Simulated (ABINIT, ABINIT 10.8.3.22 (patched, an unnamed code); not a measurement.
# A GW chain in ABINIT: BP (P6_3mc)

Wanted: ground state, empty states, screening and self-energy for BP (P6_3mc).

Main program and level: ABINIT 10.8.3.22 (patched build); LDA and many-body steps on it, plane waves.

**1. Set-up**

It takes space group P6_3mc (No. 186, hexagonal). Conventional cell: a = 3.188 Å, b = 3.188 Å, c = 5.290 Å, α = 90.00°, β = 90.00°, γ = 120.00°. B has 4 P at 1.96 to 1.98 Å nearest. Nearest to P lie 4 B at 1.96 to 1.98 Å. Farther neighbours are not listed.

The cell and positions are those that the Materials Project relaxed with its own functionals (PBE, PBE+U or r2SCAN), kept fixed. This is not the form that BP usually takes at ambient conditions.

**2. Ground state**

This step: ABINIT 10.8.3.22 (patched build); DFT, LDA, plane waves, norm-conserving pseudopotentials.

The ground-state density comes first.

run.abi

```
acell 3*1.0 Angstrom
rprim 
  3.188315636131 0.000000000018 0.000000000000
  -1.594157818081 2.761162336164 0.000000000000
  0.000000000000 0.000000000000 5.290073530000
ntypat 2
znucl 5 15
natom 4
typat 1 1 2 2
xred 
  0.666666666667 0.333333333333 0.500407340000
  0.333333333333 0.666666666667 0.000407340000
  0.666666666667 0.333333333333 0.874592660000
  0.333333333333 0.666666666667 0.374592660000
pp_dirpath "pseudos"
pseudos "B.upf, P.upf"
ecut 34
ngkpt 6 6 4
nshiftk 1
shiftk 0 0 0
kptopt 1
chksymbreak 0
nband 14
occopt 1
tolvrs 1e-10
nstep 60
prtwf 0
optforces 0
optstress 0
indata_prefix "in"
outdata_prefix "out"
tmpdata_prefix "tmp"
```

On the command line:

```
> abinit run.abi > log
```

Numbers of over 12 decimals in the logs are rounded to 6 here.

The log of the run:

```text
.Version 10.8.3.22 of ABINIT. v10.8.2 released Aug 2026.

 Symmetries : space group P6_3 m c (#186); Bravais hP (primitive hexag.)
================================================================================
 Values of the parameters that define the memory need of the present run
     intxc =       0    ionmov =       0      iscf =       7    lmnmax =       6
     lnmax =       6     mgfft =      54  mpssoang =       3    mqgrid =    3001
     natom =       4  nloc_mem =       1    nspden =       1   nspinor =       1
    nsppol =       1      nsym =      12    n1xccc =    2501    ntypat =       2
    occopt =       1   xclevel =       1
-    mband =          14        mffmem =           1         mkmem =          21
       mpw =        2997          nfft =       55296          nkpt =          21
================================================================================
  Rough estimation (10% accuracy) of disk space for files :
================================================================================

--------------------------------------------------------------------------------
------------- Echo of variables that govern the present computation ------------
--------------------------------------------------------------------------------
 -outvars: echo values of preprocessed input variables --------
            acell      1.8897261259E+00  1.8897261259E+00  1.8897261259E+00 Bohr

      chksymbreak           0
             ecut      3.40000000E+01 Hartree
-          fftalg         112

              ixc       -1012
              kpt      0.00000000E+00  0.00000000E+00  0.00000000E+00
                       1.66666667E-01  0.00000000E+00  0.00000000E+00
                       3.33333333E-01  0.00000000E+00  0.00000000E+00
                       5.00000000E-01  0.00000000E+00  0.00000000E+00
                       1.66666667E-01  1.66666667E-01  0.00000000E+00
                       3.33333333E-01  1.66666667E-01  0.00000000E+00
                       3.33333333E-01  3.33333333E-01  0.00000000E+00
                       0.00000000E+00  0.00000000E+00  2.50000000E-01
                       1.66666667E-01  0.00000000E+00  2.50000000E-01
   [... 10 further rows ...]
                       3.33333333E-01  1.66666667E-01  5.00000000E-01
                       3.33333333E-01  3.33333333E-01  5.00000000E-01
         kptrlatt        6    0    0      0    6    0      0    0    4
          kptrlen      3.61502601E+01
P           mkmem          21
            natom           4
            nband          14
            ngfft          32      32      54
             nkpt          21
            nstep          60
             nsym          12
           ntypat           2
              occ      2.000000  2.000000  2.000000  2.000000  2.000000  2.000000
                       2.000000  2.000000  0.000000  0.000000  0.000000  0.000000
                       0.000000  0.000000
        optforces           0
        optstress           0
            prtwf           0
            rprim      3.1883156361E+00  1.8000000000E-11  0.0000000000E+00
[...]
spgroup         186

           tolvrs      1.00000000E-10

             xred      6.6666666667E-01  3.3333333333E-01  5.0040734000E-01
[...]
znucl        5.00000   15.00000

================================================================================

 chkinp: Checking input parameters for consistency.

================================================================================
== DATASET  1 ==================================================================
-   mpi_nproc: 1, omp_nthreads: -1 (-1 if OMP is not activated)

--- !DatasetInfo
iteration_state: {dtset: 1, }
dimensions: {natom: 4, nkpt: 21, mband: 14, nsppol: 1, nspinor: 1, nspden: 1, mpw: 2997, }
cutoff_energies: {ecut:  34.0, pawecutdg:  -1.0, }
electrons: {nelect:   1.60000000E+01, charge:   0.00000000E+00, occopt:   1.00000000E+00, tsmear:   1.00000000E-02, }

 Real(R)+Recip(G) space primitive vectors, cartesian coordinates (Bohr,Bohr^-1):
 R(1)=  6.0250434  0.0000000  0.0000000  G(1)=  0.1659739  0.0958251  0.0000000
 R(2)= -3.0125217  5.2178406  0.0000000  G(2)=  0.0000000  0.1916502  0.0000000
 R(3)=  0.0000000  0.0000000  9.9967902  G(3)=  0.0000000  0.0000000  0.1000321
 Unit cell volume ucvol=  3.1427625E+02 bohr^3
 Angles (23,13,12)=  9.00000000E+01  9.00000000E+01  1.20000000E+02 degrees

 getcut: wavevector=  0.0000  0.0000  0.0000  ngfft=  32  32  54
         ecut(hartree)=     34.000   => boxcut(ratio)=   2.02342

--- Pseudopotential description ------------------------------------------------
- B Generated using ONCVPSP code by D. R. Hamann
-  5.00000   3.00000  180309                  znucl, zion, pspdat
12 -1012 1 -1 1498                            pspcod,pspxc,lmax,lloc,mmax
     nproj     2     2     0
  pspatm : epsatm=    3.19369156
         --- l  ekb(1:nproj) -->
[...]
pspatm: atomic psp has been read  and splines computed

- P Generated using ONCVPSP code by D. R. Hamann
- 15.00000   5.00000  180309                  znucl, zion, pspdat
12 -1012 2 -1 1298                            pspcod,pspxc,lmax,lloc,mmax
     nproj     2     2     2
  pspatm : epsatm=    7.03163270
         --- l  ekb(1:nproj) -->
[...]
pspatm: atomic psp has been read  and splines computed

   3.27210376E+02                                ecore*ucvol(ha*bohr**3)
--------------------------------------------------------------------------------

_setup2: Arith. and geom. avg. npw (full set) are    2977.063    2977.047

================================================================================

--- !BeginCycle
iteration_state: {dtset: 1, }
solver: {iscf: 7, nstep: 60, nline: 4, wfoptalg: 0, }
tolerances: {tolvrs: 1.00E-10, }

     iter   Etot(hartree)      deltaE(h)  residm     vres2
 ETOT  1  -19.827156507238    -1.983E+01 5.369E-02 1.878E+02
 ETOT  2  -19.877764824119    -5.061E-02 1.977E-02 3.729E+01
 ETOT  3  -19.888714686027    -1.095E-02 2.617E-03 4.164E-01
 ETOT  4  -19.888810480977    -9.579E-05 9.838E-04 4.686E-03
 ETOT  5  -19.888810859503    -3.785E-07 1.262E-04 2.635E-05
 ETOT  6  -19.888810861572    -2.069E-09 4.007E-05 1.696E-07
 ETOT  7  -19.888810861593    -2.104E-11 3.982E-05 1.228E-09
 ETOT  8  -19.888810861593     1.421E-14 3.483E-05 1.236E-11

 At SCF step    8       vres2   =  1.24E-11 < tolvrs=  1.00E-10 =>converged.

--- !ResultsGS
iteration_state: {dtset: 1, }
comment   : Summary of ground state results
lattice_vectors:
- [  6.0250434,   0.0000000,   0.0000000, ]
- [ -3.0125217,   5.2178406,   0.0000000, ]
- [  0.0000000,   0.0000000,   9.9967902, ]
lattice_lengths: [   6.02504,    6.02504,    9.99679, ]
lattice_angles: [ 90.000,  90.000, 120.000, ] # degrees, (23, 13, 12)
lattice_volume:   3.1427625E+02
convergence: {deltae:  1.421E-14, res2:  1.236E-11, residm:  3.483E-05, diffor:  0.000E+00, }
etotal    :  -1.98888109E+01
entropy   :   0.00000000E+00
fermie    :   2.79400463E-01
cartesian_stress_tensor: null
pressure_GPa: null
xred      :
- [  6.6667E-01,   3.3333E-01,   5.0041E-01,  B]
- [  3.3333E-01,   6.6667E-01,   4.0734E-04,  B]
- [  6.6667E-01,   3.3333E-01,   8.7459E-01,  P]
- [  3.3333E-01,   6.6667E-01,   3.7459E-01,  P]
cartesian_forces: null
force_length_stats: {min: null, max: null, mean: null, }

 Integrated electronic density in atomic spheres:
 ------------------------------------------------
 Atom  Sphere_radius  Integrated_density
[...]
4        2.00000          2.93759312
================================================================================

 ----iterations are completed or convergence reached----

 Mean square residual over all n,k,spin=   21.375E-08; max=  34.828E-06
 reduced coordinates (array xred) for    4 atoms
       0.666666666667      0.333333333333      0.500407340000
       0.333333333333      0.666666666667      0.000407340000
       0.666666666667      0.333333333333      0.874592660000
       0.333333333333      0.666666666667      0.374592660000
 rms dE/dt=  0.0000E+00; max dE/dt=  0.0000E+00; dE/dt below (all hartree)
    1       0.000000000000      0.000000000000      0.000000000000
    2       0.000000000000      0.000000000000      0.000000000000
    3       0.000000000000      0.000000000000      0.000000000000
    4       0.000000000000      0.000000000000      0.000000000000

 cartesian coordinates (angstrom) at end:
    1      1.594158     0.920387     2.647192
    2     -1.033e-11     1.840775     0.00215486
    3      1.594158     0.920387     4.626659
    4     -1.033e-11     1.840775     1.981623
 length scales=  1.889726125908  1.889726125908  1.889726125908 bohr
              =  1.000000000000  1.000000000000  1.000000000000 angstroms
 prteigrs : about to open file out_EIG
 Fermi (or HOMO) energy (hartree) =   0.27940   Average Vxc (hartree)=  -0.40646
 Eigenvalues (hartree) for nkpt=  21  k points:
 kpt#   1, nband= 14, wtk=  0.00694, kpt=  0.0000  0.0000  0.0000 (reduced coord)
  -0.29922   -0.18008   -0.06422    0.20195    0.20195    0.26336    0.27940    0.27940
   0.37971    0.37971    0.39606    0.39734    0.49041    0.49041
 prteigrs : prtvol=0 or 1, do not print more k-points.

--- !EnergyTerms
iteration_state     : {dtset: 1, }
comment             : Components of total free energy in Hartree
kinetic             :  9.34439724051402E+00
hartree             :  1.27885844224502E+00
xc                  : -6.64642649999440E+00
Ewald energy        : -2.09813750347438E+01
psp_core            :  1.04115528193776E+00
local_psp           : -6.07266619318763E+00
non_local_psp       :  2.14724590163585E+00
total_energy        : -1.98888108615931E+01
total_energy_eV     : -5.41202114328073E+02
band_energy         :  4.85937099488181E-01

== END DATASET(S) ==============================================================
================================================================================

 -outvars: echo values of variables after computation  --------
           etotal     -1.9888810862E+01
            nband          14
             nkpt          21
          spgroup         186
 [... the other variables as echoed above ...]

 Calculation completed.
```

It took 13 s on 1 MPI rank of Intel Xeon 6975P-C (Granite Rapids), shared host; peak memory 0.08 GiB.

Numbers from this step:

```yaml
total_energy: -541.2021 eV
gap: 0.9249 eV
k_of_the_valence_top: 0, 0, 0
k_of_the_conduction_bottom: 0.3333, 0.3333, 0
least_direct_gap: 2.730 eV
```

The gap is indirect, with the least direct gap 1.80 eV higher.

(Part 1 of 3 ends here.)

[Paths, hosts, dates, memory and timing lines, banners, echoed tables and standing remarks are left out of the program output.]

[Logs are printed without paths, hosts, clocks, repeated set-up lines and the standing remarks that a program may print on its own settings, such as how far it seeks lower states.]

[Runs of the session that timed out or met a known fault of the program may be left out.]

[Hosts, paths, dates, database ids (printed as entryN), source tags and the programs' standing remarks are cut or masked in the printed files.]

[G0W0 gaps are taken among the corrected bands and points alone; a level outside them can change the order at an edge.]

[Where the unnamed code stands beside ABINIT at settings called matched, ABINIT's density can come from a denser mesh and the files from another edition; pairs whose starting gaps differed by over 0.03 eV were left out, so agreement reads better than it is.]
